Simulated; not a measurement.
# H_i (bond centre, by F) in MgF2 (P4_2/mnm), charge 0

How does the lattice of MgF2 (P4_2/mnm) respond to H_i (bond centre, by F) at charge 0, and which states lie at the filling edge? The model is a cell of 72 host atoms with 1 H put in.

Program: an electronic-structure code. Level of theory: plane-wave PAW DFT, PBEsol; relaxation and single points of a defect supercell. Results are calculated unless marked as measured.

## (1) The structure

The cell holds 73 atoms: 24 Mg, 48 F and 1 H. Cell: a = 9.279 Å, b = 9.279 Å, c = 9.191 Å, α = 90.0°, β = 90.0°, γ = 90.0°. It derives from MgF2 (space group P4_2/mnm). Nearest the centre at fractional (0.326, 0.674, 0.500): H73 at 0.00 Å, Mg25 at 0.99 Å, F28 at 1.00 Å, F27 at 2.24 Å, F35 at 2.24 Å, F33 at 2.24 Å, F29 at 2.24 Å, Mg62 at 2.75 Å.

The host's dielectric constants go in as inputs: (2.03, 2.03, 2.06) for the electrons alone, (5.73, 5.73, 4.84) with the ions, from a response run on this crystal (DFPT, PBEsol) at that run's own cell.

The cell's shortest repeat is 9.2 Å.

Spin is on, and the cell's moment is fixed at 1 μB.

## (2) Relaxation, PBEsol

Each atom starts 0.05 Å or so off its site in a random direction: a symmetric start keeps its symmetry, and would miss off-centre moves and Jahn–Teller distortions. Forces are taken at one point at (¼, ¼, ¼). The electron count is odd, so at least one spin is unpaired; this run locks the moment at 1 μB.

File q0_M1.relax/input.yaml:

```yaml
crystal:
  lattice:
    - [9.27873723, 0.0, 0.0]
    - [0.0, 9.27873723, 0.0]
    - [0.0, 0.0, 9.19092355]
  atoms:
    - { symbol: Mg, position: [0.25, 0.25, 0.16666667] }
    - { symbol: Mg, position: [0.0, 0.0, 0.0] }
    - { symbol: F, position: [0.34826869, 0.34826869, 0.0] }
    - { symbol: F, position: [0.40173131, 0.09826869, 0.16666667] }
    - { symbol: F, position: [0.15173131, 0.15173131, 0.0] }
    - { symbol: F, position: [0.09826869, 0.40173131, 0.16666667] }
    - { symbol: Mg, position: [0.25, 0.25, 0.5] }
    - { symbol: Mg, position: [0.0, 0.0, 0.33333333] }
    - { symbol: F, position: [0.34826869, 0.34826869, 0.33333333] }
    - { symbol: F, position: [0.40173131, 0.09826869, 0.5] }
    - { symbol: F, position: [0.15173131, 0.15173131, 0.33333333] }
    - { symbol: F, position: [0.09826869, 0.40173131, 0.5] }
    - { symbol: Mg, position: [0.25, 0.25, 0.83333333] }
    - { symbol: Mg, position: [0.0, 0.0, 0.66666667] }
    - { symbol: F, position: [0.34826869, 0.34826869, 0.66666667] }
    - { symbol: F, position: [0.40173131, 0.09826869, 0.83333333] }
    - { symbol: F, position: [0.15173131, 0.15173131, 0.66666667] }
    - { symbol: F, position: [0.09826869, 0.40173131, 0.83333333] }
    - { symbol: Mg, position: [0.25, 0.75, 0.16666667] }
    - { symbol: Mg, position: [0.0, 0.5, 0.0] }
    - { symbol: F, position: [0.34826869, 0.84826869, 0.0] }
    - { symbol: F, position: [0.40173131, 0.59826869, 0.16666667] }
    - { symbol: F, position: [0.15173131, 0.65173131, 0.0] }
    - { symbol: F, position: [0.09826869, 0.90173131, 0.16666667] }
    - { symbol: Mg, position: [0.25, 0.75, 0.5] }
    - { symbol: Mg, position: [0.0, 0.5, 0.33333333] }
    - { symbol: F, position: [0.34826869, 0.84826869, 0.33333333] }
    - { symbol: F, position: [0.40173131, 0.59826869, 0.5] }
    - { symbol: F, position: [0.15173131, 0.65173131, 0.33333333] }
    - { symbol: F, position: [0.09826869, 0.90173131, 0.5] }
    - { symbol: Mg, position: [0.25, 0.75, 0.83333333] }
    - { symbol: Mg, position: [0.0, 0.5, 0.66666667] }
    - { symbol: F, position: [0.34826869, 0.84826869, 0.66666667] }
    - { symbol: F, position: [0.40173131, 0.59826869, 0.83333333] }
    - { symbol: F, position: [0.15173131, 0.65173131, 0.66666667] }
    - { symbol: F, position: [0.09826869, 0.90173131, 0.83333333] }
    - { symbol: Mg, position: [0.75, 0.25, 0.16666667] }
    - { symbol: Mg, position: [0.5, 0.0, 0.0] }
    - { symbol: F, position: [0.84826869, 0.34826869, 0.0] }
    - { symbol: F, position: [0.90173131, 0.09826869, 0.16666667] }
    - { symbol: F, position: [0.65173131, 0.15173131, 0.0] }
    - { symbol: F, position: [0.59826869, 0.40173131, 0.16666667] }
    - { symbol: Mg, position: [0.75, 0.25, 0.5] }
    - { symbol: Mg, position: [0.5, 0.0, 0.33333333] }
    - { symbol: F, position: [0.84826869, 0.34826869, 0.33333333] }
    - { symbol: F, position: [0.90173131, 0.09826869, 0.5] }
    - { symbol: F, position: [0.65173131, 0.15173131, 0.33333333] }
    - { symbol: F, position: [0.59826869, 0.40173131, 0.5] }
    - { symbol: Mg, position: [0.75, 0.25, 0.83333333] }
    - { symbol: Mg, position: [0.5, 0.0, 0.66666667] }
    - { symbol: F, position: [0.84826869, 0.34826869, 0.66666667] }
    - { symbol: F, position: [0.90173131, 0.09826869, 0.83333333] }
    - { symbol: F, position: [0.65173131, 0.15173131, 0.66666667] }
    - { symbol: F, position: [0.59826869, 0.40173131, 0.83333333] }
    - { symbol: Mg, position: [0.75, 0.75, 0.16666667] }
    - { symbol: Mg, position: [0.5, 0.5, 0.0] }
    - { symbol: F, position: [0.84826869, 0.84826869, 0.0] }
    - { symbol: F, position: [0.90173131, 0.59826869, 0.16666667] }
    - { symbol: F, position: [0.65173131, 0.65173131, 0.0] }
    - { symbol: F, position: [0.59826869, 0.90173131, 0.16666667] }
    - { symbol: Mg, position: [0.75, 0.75, 0.5] }
    - { symbol: Mg, position: [0.5, 0.5, 0.33333333] }
    - { symbol: F, position: [0.84826869, 0.84826869, 0.33333333] }
    - { symbol: F, position: [0.90173131, 0.59826869, 0.5] }
    - { symbol: F, position: [0.65173131, 0.65173131, 0.33333333] }
    - { symbol: F, position: [0.59826869, 0.90173131, 0.5] }
    - { symbol: Mg, position: [0.75, 0.75, 0.83333333] }
    - { symbol: Mg, position: [0.5, 0.5, 0.66666667] }
    - { symbol: F, position: [0.84826869, 0.84826869, 0.66666667] }
    - { symbol: F, position: [0.90173131, 0.59826869, 0.83333333] }
    - { symbol: F, position: [0.65173131, 0.65173131, 0.66666667] }
    - { symbol: F, position: [0.59826869, 0.90173131, 0.83333333] }
    - { symbol: H, position: [0.32573, 0.67427, 0.5] }
  host:
    repeats: [2, 2, 3]
    atoms:
      - { symbol: Mg, position: [0.5, 0.5, 0.5] }
      - { symbol: Mg, position: [0.0, 0.0, 0.0] }
      - { symbol: F, position: [0.69653738, 0.69653738, 0.0] }
      - { symbol: F, position: [0.80346262, 0.19653738, 0.5] }
      - { symbol: F, position: [0.30346262, 0.30346262, 0.0] }
      - { symbol: F, position: [0.19653738, 0.80346262, 0.5] }
basis:
  ecutwfc: 420
  xc_grid: 2
hamiltonian:
  xc: pbesol
  pseudopotentials: { kind: paw, paw: { folder: soft_1 }, xc_functional: pbe }
kpoints:
  mp_grid: { grid: [1, 1, 1], shift: [0.25, 0.25, 0.25] }
magnetization:
  spin_polarized: true
  initial_magnetization: 1
  spin_locking: { lock_magnetization: hard }
scf:
  occupations: { method: fixed }
  max_iter: 80
output:
  forces: true
  charged_corrections:
    epsilon: [2.03, 2.03, 2.06]
    static_epsilon: [5.73, 5.73, 4.84]
    defect_position: [0.32573, 0.67427, 0.5]
relax:
  f_tol: 0.02
  max_steps: 80
  random_displacement: { amplitude: 0.05, seed: 8556 }
checkpoint:
  write: "../q0_M1.relax.run"
  compress: false
  write_wavefunctions: true
  write_every: 100000
```

On the command line:

```sh
> dft run input.yaml --threads 4 --pin off --max-ram 7536MiB --backend cpu --events-out ev --progress --plain --runs-dir out
```

Numbers of over 12 decimals in the logs are rounded to 6 here.

The log of the run:

```text
[... repeated set-up lines and file paths are left out, and long positions are rounded to six places ...]
Engine: dft, aarch64-unknown-linux-gnu
Pseudopotentials: kind: paw
Pseudopotential: Mg, paw, valence charge 10, recommended cutoff 420 eV (normal), soft_1/Mg.paw
Pseudopotential: F, paw, valence charge 7, recommended cutoff 420 eV (normal), soft_1/F.paw
Pseudopotential: H, paw, valence charge 1, recommended cutoff 420 eV (normal), soft_1/H.paw
Functional definition: PBEsol
  exchange = pbesol_x
  correlation = pbesol_c
Crystal: 73 atoms, lattice volume = 791.292 Å³
Basis set: ecut = 420 eV, 15483 PW (Γ), exchange–correlation on 128×128×128 points (8 copies of the dense FFT grid, shifted against one another)
Bands: 362, of which v1, the nominal top of the filled ones, is band 289 counted from 1 (288 counted from 0)
Symmetry: 1 space group operations
k-points: 1
Non-local potential: Mg, projectors of the file, l = 0: 3, l = 1: 2, l = 2: 1
Non-local potential: F, projectors of the file, l = 0: 2, l = 1: 2, l = 2: 1
Non-local potential: H, projectors of the file, l = 0: 2, l = 1: 1
PAW form: soft (Blöchl's): semilocal exchange-correlation on the pseudo side does not see the compensation charge
PAW frozen core: Mg, regenerated for the run's functional, and the local potential with it (the file was generated under x = pbe(κ = 0.804, μ = 0.219515), c = pbe(β = 0.066725))
PAW frozen core: F, regenerated for the run's functional, and the local potential with it (the file was generated under x = pbe(κ = 0.804, μ = 0.219515), c = pbe(β = 0.066725))
PAW one-centre angular grid: Mg, 110 points (default); XC on 64 Gauss nodes
PAW one-centre angular grid: F, 110 points (default); XC on 64 Gauss nodes
PAW one-centre angular grid: H, 110 points (default); XC on 64 Gauss nodes
Initial density: superposition of atomic densities (chi_scale 0.1, normalization cell, long waves kept (reshape's long-wave potential 0.09 eV rms))
Starting moments: Σ|m| = 1 μB on 73 of 73 sites
Initial wavefunctions: pseudopotential atomic-orbital guess
Functional: x = pbesol(κ = 0.804, μ = 0.123457), c = pbesol(β = 0.046)
SCF iter   1: F=—  HF=-84458.939226 eV  |F-HF|=—  |Δ(HF+E_count)|=         —  Δρ=6.00e-2 (↑5.85e-2 ↓6.00e-2)  dr2=7.45e1  dr2_m=6.63e-2  M=1.000 μB ∫|m|=1.002 μB  β_m=0.30  ethr=3.10e-3  ⟨swp⟩=5.0  Hψ=2252  notcnv=0  defer=140
preconditioner: auto → Resta (q_TF=auto, 2.588 Å⁻¹)  ε∞=3.6  [insulator: Δε(μ)=0.969 eV  Ē_g=13.878 eV  n_scr=250 (ndim 8)  ℏωp=22.4 eV  f_vac=0.003  ε∞_Penn≈3.6]
spin=Collinear: Resta preconditioning applied to the charge; magnetization (m = ρ↑ − ρ↓) channel mixes plain (no charge-response kernel on spin).
SCF iter   2: F=—  HF=-84442.003996 eV  |F-HF|=—  |Δ(HF+E_count)|=    1.69e1  Δρ=3.57e-2 (↑3.46e-2 ↓3.57e-2)  dr2=3.04e1  dr2_m=6.01e-2  M=1.000 μB ∫|m|=1.005 μB  β_m=0.51  ethr=3.10e-3  ⟨swp⟩=3.0  Hψ=1311  notcnv=0  defer=140
SCF iter   3: F=—  HF=-84433.492896 eV  |F-HF|=—  |Δ(HF+E_count)|=    8.51e0  Δρ=1.02e-2 (↑9.85e-3 ↓1.02e-2)  dr2=3.90e0  dr2_m=1.93e-3  M=1.000 μB ∫|m|=1.017 μB  β_m=0.64  ethr=3.10e-3  ⟨swp⟩=3.0  Hψ=1178  notcnv=0  defer=139
SCF iter   4: F=—  HF=-84432.512681 eV  |F-HF|=—  |Δ(HF+E_count)|=   9.80e-1  Δρ=2.85e-3 (↑2.85e-3 ↓2.66e-3)  dr2=2.62e-1  dr2_m=1.55e-3  M=1.000 μB ∫|m|=1.029 μB  β_m=0.71  ethr=6.76e-4  ⟨swp⟩=3.0  Hψ=1072  notcnv=0  defer=140
SCF iter   5: F=—  HF=-84432.503973 eV  |F-HF|=—  |Δ(HF+E_count)|=   8.71e-3  Δρ=1.34e-3 (↑1.34e-3 ↓1.14e-3)  dr2=3.26e-2  dr2_m=4.22e-4  M=1.000 μB ∫|m|=1.032 μB  β_m=0.75  ethr=4.54e-5  ⟨swp⟩=3.0  Hψ=1217  notcnv=0  defer=143
SCF iter   6: F=—  HF=-84432.514933 eV  |F-HF|=—  |Δ(HF+E_count)|=   1.10e-2  Δρ=6.11e-4 (↑6.11e-4 ↓5.36e-4)  dr2=7.48e-3  dr2_m=7.20e-5  M=1.000 μB ∫|m|=1.031 μB  β_m=0.76  ethr=5.66e-6  ⟨swp⟩=3.0  Hψ=1315  notcnv=0  defer=143
SCF iter   7: F=—  HF=-84432.519512 eV  |F-HF|=—  |Δ(HF+E_count)|=   4.58e-3  Δρ=1.08e-4 (↑1.08e-4 ↓9.92e-5)  dr2=2.10e-4  dr2_m=3.47e-6  M=1.000 μB ∫|m|=1.031 μB  β_m=0.88  ethr=1.30e-6  ⟨swp⟩=2.0  Hψ=1137  notcnv=0  defer=143
SCF iter   8: F=—  HF=-84432.519872 eV  |F-HF|=—  |Δ(HF+E_count)|=   3.60e-4  Δρ=4.39e-5 (↑4.39e-5 ↓4.27e-5)  dr2=3.32e-5  dr2_m=1.13e-7  M=1.000 μB ∫|m|=1.031 μB  β_m=0.78  ethr=3.64e-8  ⟨swp⟩=2.5  Hψ=1208  notcnv=0  defer=143
SCF iter   9: F=-84432.519873 eV  HF=-84432.519872 eV  |F-HF|=1.39e-6  |Δ(HF+E_count)|=   5.39e-7  Δρ=1.27e-5 (↑1.27e-5 ↓1.22e-5)  dr2=3.24e-6  dr2_m=2.32e-8  M=1.000 μB ∫|m|=1.031 μB  ethr=1.73e-9  ⟨swp⟩=4.0  Hψ=1816  notcnv=0
SCF 1 converged in 9 iterations: F = -84432.519873 eV  dr2 = 3.24e-6
  greatest PAW one-centre occupation: 1.004 electrons in one spin orbital (limit 2), on the Mg atom at site 24 (counted from 0), in its partial waves of l = 1
relax step   1: F+E_penalty+E_count = -84432.51987297 eV  Δ(F+E_penalty+E_count) = +0.000e0 eV  max|allowed force component| = 1.936e1 eV/Å  Δτ_max = 0.0000 Å  (9 SCF iters, dr2 threshold 1.00e-5 eV, accepted)
[... the SCF cycles and remarks between the steps are left out from here to the last step ...]
relax step   2: F+E_penalty+E_count = -84436.30076268 eV  Δ(F+E_penalty+E_count) = -3.781e0 eV  max|allowed force component| = 1.306e1 eV/Å  Δτ_max = 0.0836 Å  (6 SCF iters, dr2 threshold 1.00e-4 eV, accepted)
relax step   3: F+E_penalty+E_count = -84440.30609292 eV  Δ(F+E_penalty+E_count) = -4.005e0 eV  max|allowed force component| = 4.130e0 eV/Å  Δτ_max = 0.1916 Å  (6 SCF iters, dr2 threshold 1.00e-4 eV, accepted)
relax step   4: F+E_penalty+E_count = -84441.71386229 eV  Δ(F+E_penalty+E_count) = -1.408e0 eV  max|allowed force component| = 1.853e0 eV/Å  Δτ_max = 0.2000 Å  (6 SCF iters, dr2 threshold 1.00e-4 eV, accepted)
relax step   5: F+E_penalty+E_count = -84442.11716489 eV  Δ(F+E_penalty+E_count) = -4.033e-1 eV  max|allowed force component| = 5.688e-1 eV/Å  Δτ_max = 0.1956 Å  (5 SCF iters, dr2 threshold 1.00e-4 eV, accepted)
relax step   6: F+E_penalty+E_count = -84442.29771681 eV  Δ(F+E_penalty+E_count) = -1.806e-1 eV  max|allowed force component| = 7.475e-1 eV/Å  Δτ_max = 0.2000 Å  (6 SCF iters, dr2 threshold 3.05e-5 eV, accepted)
relax step   7: F+E_penalty+E_count = -84442.50859818 eV  Δ(F+E_penalty+E_count) = -2.109e-1 eV  max|allowed force component| = 7.188e-1 eV/Å  Δτ_max = 0.1985 Å  (6 SCF iters, dr2 threshold 5.27e-5 eV, accepted)
relax step   8: F+E_penalty+E_count = -84442.74996225 eV  Δ(F+E_penalty+E_count) = -2.414e-1 eV  max|allowed force component| = 5.852e-1 eV/Å  Δτ_max = 0.2000 Å  (5 SCF iters, dr2 threshold 1.00e-4 eV, accepted)
relax step   9: F+E_penalty+E_count = -84442.99752395 eV  Δ(F+E_penalty+E_count) = -2.476e-1 eV  max|allowed force component| = 4.106e-1 eV/Å  Δτ_max = 0.1951 Å  (5 SCF iters, dr2 threshold 1.00e-4 eV, accepted)
relax step  10: F+E_penalty+E_count = -84443.24089019 eV  Δ(F+E_penalty+E_count) = -2.434e-1 eV  max|allowed force component| = 3.265e-1 eV/Å  Δτ_max = 0.1921 Å  (6 SCF iters, dr2 threshold 8.30e-5 eV, accepted)
relax step  11: F+E_penalty+E_count = -84443.36680590 eV  Δ(F+E_penalty+E_count) = -1.259e-1 eV  max|allowed force component| = 1.273e-1 eV/Å  Δτ_max = 0.2000 Å  (6 SCF iters, dr2 threshold 5.25e-5 eV, accepted)
relax step  12: F+E_penalty+E_count = -84443.39237020 eV  Δ(F+E_penalty+E_count) = -2.556e-2 eV  max|allowed force component| = 1.064e-2 eV/Å  Δτ_max = 0.1149 Å  (7 SCF iters, dr2 threshold 2.47e-6 eV, accepted)
relax step  13: F+E_penalty+E_count = -84443.39237032 eV  Δ(F+E_penalty+E_count) = -1.166e-7 eV  max|allowed force component| = 1.048e-2 eV/Å  Δτ_max = 0.0000 Å  (4 SCF iters, accepted)
relax step  14: F+E_penalty+E_count = -84443.39233164 eV  Δ(F+E_penalty+E_count) = +3.868e-5 eV  max|allowed force component| = 2.967e-2 eV/Å  Δτ_max = 0.0209 Å  (7 SCF iters, rejected (line search))
SCF iter   1: F=—  HF=-84443.389575 eV  |F-HF|=—  |Δ(HF+E_count)|=         —  Δρ=2.29e-4 (↑2.29e-4 ↓2.08e-4)  dr2=2.05e-4  dr2_m=2.60e-4  M=1.000 μB ∫|m|=1.037 μB  β_m=0.30  ethr=3.12e-7  ⟨swp⟩=5.0  Hψ=1519  notcnv=0  defer=143
SCF iter   2: F=—  HF=-84443.390129 eV  |F-HF|=—  |Δ(HF+E_count)|=   5.54e-4  Δρ=1.71e-4 (↑1.71e-4 ↓1.40e-4)  dr2=9.01e-5  dr2_m=1.36e-4  M=1.000 μB ∫|m|=1.037 μB  β_m=0.63  ethr=3.55e-8  ⟨swp⟩=2.0  Hψ=1056  notcnv=0  defer=139
SCF iter   3: F=—  HF=-84443.392584 eV  |F-HF|=—  |Δ(HF+E_count)|=   2.46e-3  Δρ=3.18e-5 (↑3.18e-5 ↓3.04e-5)  dr2=1.28e-5  dr2_m=1.87e-6  M=1.000 μB ∫|m|=1.037 μB  β_m=0.58  ethr=1.56e-8  ⟨swp⟩=2.0  Hψ=1117  notcnv=0  defer=139
SCF iter   4: F=—  HF=-84443.392588 eV  |F-HF|=—  |Δ(HF+E_count)|=   3.58e-6  Δρ=6.59e-6 (↑5.70e-6 ↓6.59e-6)  dr2=4.29e-7  dr2_m=9.41e-8  M=1.000 μB ∫|m|=1.037 μB  β_m=0.77  ethr=2.22e-9  ⟨swp⟩=2.0  Hψ=1040  notcnv=0  defer=139
iter 5 did not close the SCF: its close was put off for a magnetic moment that had not settled (scf_convergence_deferred on its scf_iter line)
SCF iter   5: F=-84443.392588 eV  HF=-84443.392588 eV  |F-HF|=8.13e-9  |Δ(HF+E_count)|=   2.13e-7  Δρ=1.41e-6 (↑1.29e-6 ↓1.41e-6)  dr2=3.63e-8  dr2_m=1.91e-9  M=1.000 μB ∫|m|=1.037 μB  β_m=0.78  ethr=1.73e-11  ⟨swp⟩=4.0  Hψ=1888  notcnv=0
SCF iter   6: F=-84443.392588 eV  HF=-84443.392588 eV  |F-HF|=4.34e-9  |Δ(HF+E_count)|=   3.68e-9  Δρ=6.91e-7 (↑6.30e-7 ↓6.91e-7)  dr2=8.00e-9  dr2_m=2.29e-10  M=1.000 μB ∫|m|=1.037 μB  ethr=6.29e-12  ⟨swp⟩=2.0  Hψ=1707  notcnv=0
SCF 15 converged in 6 iterations: F = -84443.392588 eV  dr2 = 8.00e-9
relax step  15: F+E_penalty+E_count = -84443.39258779 eV  Δ(F+E_penalty+E_count) = -2.175e-4 eV  max|allowed force component| = 1.202e-2 eV/Å  Δτ_max = 0.0101 Å  (6 SCF iters, accepted)
NSCF: frozen V_eff on 1 k-points
the band table was solved once a step of the walk had ended and its energy, with any forces and stress, was formed, with the checks that follow a solve (2968 applications of the Hamiltonian). They found nothing against the state; [...]
SCF converged after 6 iterations
Stability checked in part: among states of this total moment the steps that led to this state did not find it unstable. No probe was made; neither looks for a lower state of another moment (fixed_total_moment; see scf.lower_state_search)
Magnetization: 1.0000 μB (289.0000 up, 288.0000 down)
Absolute magnetization: 1.0369 μB (∫|ρ↑−ρ↓|, with the PAW one-centre terms)
Spin contamination: 0.0018 ħ² per cell (⟨S²⟩ above its minimum at these occupations)
Per-site moments (μB) at R_I (Å): [(1.3882574004108735e-5, 0.819916), (1.3665008505970734e-5, 0.820023), (3.587820910179101e-5, 0.821407), [... 70 left out ...]
Free energy (F): -84443.392588 eV
Harris-Foulkes:  -84443.392588 eV  (|F-HF|=4.34e-9)
Internal energy: -84443.392588 eV  (E = F + TS)
E sigma→0 (E₀):  -84443.392588 eV
Fermi energy:    5.491428 (↑ 5.491428, ↓ 2.132207) eV
--- Per-component energies (eV) ---
  E_band       = -9876.766920
  E_kinetic    = 11262.517315
  E_local      = -66219.568904  (includes V_loc(G=0)·N_el)
  E_nonlocal   = 8888.550530
  E_hartree    = 23139.787427
  E_xc         = -4316.814694
  E_vxc        = -5576.018756  (∫ρ·V_xc dr)
  E_paw        = -16474.815287  (= ΣΔE_a)
  E_vpaw       = -4511.852962  (= ΣTr[D̂ρ^β])
  E_aug_tail   = 0.029951  (compensation charges beyond the density's cutoff)
  E_ewald      = -40726.528871
  E_core_change = 3.449944  (= ΣΔE_core)
  E_smearing   = -0.000000  (= −TS)
  E_closure    = -0.000000  (closes the sum)
  Σ components = -84443.392588   (vs F -84443.392588, Δ=0.00e0)
--- Forces (eV/Å), atoms counted from 1 ---
  atom   1  Mg     0.00391621    -0.00088422    -0.00076419
  atom   2  Mg     0.00243373    -0.00134276    -0.00083960
  [... 22 atoms left out ...]
  atom  25  Mg    -0.00374364     0.00431389     0.00082164
  [... 1 atom left out ...]
  atom  27  F     -0.00420582     0.00031009    -0.00392525
  atom  28  F     -0.00658025    -0.01201808     0.00033617
  atom  29  F     -0.00028726    -0.00161662     0.00302854
  atom  30  F      0.00044954     0.00125670    -0.00065690
  [... 2 atoms left out ...]
  atom  33  F     -0.00459065     0.00131701     0.00434932
  [... 1 atom left out ...]
  atom  35  F      0.00007678    -0.00246815    -0.00301259
  [... 26 atoms left out ...]
  atom  62  Mg     0.00357356     0.00029236     0.00276885
  [... 5 atoms left out ...]
  atom  68  Mg     0.00262112     0.00155152    -0.00202404
  [... 4 atoms left out ...]
  atom  73  H      0.00817125     0.00688355     0.00157527
  max |Σ_I F_I| component: 3.75e-5 eV/Å
--- Band table (eV) ---
  k-point 0 ↑: bands = ["-68.3011", "-68.2997", "-68.2629", "-68.2600", [... 354 left out ...] "17.8623", "17.8811", "17.9132", "17.9913"]
  k-point 0 ↓: bands = ["-68.3005", "-68.2991", "-68.2631", "-68.2601", [... 354 left out ...] "17.8663", "17.9019", "17.9433", "17.9958"]
--- Relaxed structure (15 steps of the walk, 14 accepted, 0 SCFs on fresh bases) ---
  F+E_penalty+E_count = -84443.39258779 eV   max|allowed force component| = 1.202e-2 eV/Å
  atoms:
    - { symbol: Mg, position: [0.246844, 0.247491, 0.166488] }
    - { symbol: Mg, position: [-0.003840, -0.000771, 0.000304] }
    [... 22 atoms left out ...]
    - { symbol: Mg, position: [0.245001, 0.747774, 0.500294] }
    [... 1 atom left out ...]
    - { symbol: F, position: [0.344336, 0.849397, 0.333077] }
    - { symbol: F, position: [0.380375, 0.576243, 0.500396] }
    - { symbol: F, position: [0.146839, 0.652716, 0.332141] }
    - { symbol: F, position: [0.095128, 0.900632, 0.500352] }
    [... 2 atoms left out ...]
    - { symbol: F, position: [0.344804, 0.848983, 0.667362] }
    [... 1 atom left out ...]
    - { symbol: F, position: [0.146810, 0.652782, 0.668496] }
    [... 26 atoms left out ...]
    - { symbol: Mg, position: [0.496769, 0.495904, 0.333056] }
    [... 5 atoms left out ...]
    - { symbol: Mg, position: [0.496725, 0.495934, 0.667663] }
    [... 4 atoms left out ...]
    - { symbol: H, position: [0.497293, 0.748681, 0.498569] }
```

Wall time 6.7 min (4 threads of Arm Neoverse V1, shared host); peak memory 3.2 GiB.

The steps of the relaxation:

```tsv
step	energy less that of the first step (eV)	largest force component (eV/Å)
1	0.0000	19.3643
2	-3.7809	13.0571
3	-7.7862	4.1300
4	-9.1940	1.8527
5	-9.5973	0.5688
6	-9.7778	0.7475
7	-9.9887	0.7188
8	-10.2301	0.5852
9	-10.4777	0.4106
10	-10.7210	0.3265
11	-10.8469	0.1273
12	-10.8725	0.0106
13	-10.8725	0.0105
14	-10.8725	0.0297
15	-10.8727	0.0120
```

Relaxation step 14 was tried and not accepted.

The atoms that moved most (Å, from the sites as typed, ahead of the random displacement, the mean shift of all atoms taken out):

```tsv
atom	dx	dy	dz	length
H73	1.593	0.691	-0.016	1.737
F28	-0.197	-0.204	0.001	0.283
F66	0.153	0.186	0.001	0.241
F15	-0.002	-0.058	0.019	0.061
F53	-0.042	0.039	0.019	0.061
F9	-0.002	-0.058	-0.018	0.061
F47	-0.043	0.039	-0.018	0.061
Mg25	-0.045	-0.020	0.000	0.049
```

The largest force component ends at 0.0120 eV/Å, within the tolerance of 0.02 eV/Å. The energy fell by 10.87 eV, counted from the randomly displaced start.

Neighbours of H73 at the end:

```tsv
atom	distance (Å)
F28	1.933
F66	1.939
F27	2.281
F65	2.282
F33	2.297
F71	2.298
Mg25	2.341
Mg61	2.345
```

(Part 1 of 2 ends here.)

[Logs are printed without paths, hosts, clocks, repeated set-up lines and the standing remarks that a program may print on its own settings, such as how far it seeks lower states.]

[Hosts, paths, dates, database ids (printed as entryN), source tags and the programs' standing remarks are cut or masked in the printed files.]

[A defect's name tells the site on which it was built; relaxed atoms can leave that site.]

[For some hosts the program warned that the k-mesh of the response run may be too coarse for force constants and the static dielectric constant; such warnings are not shown here.]
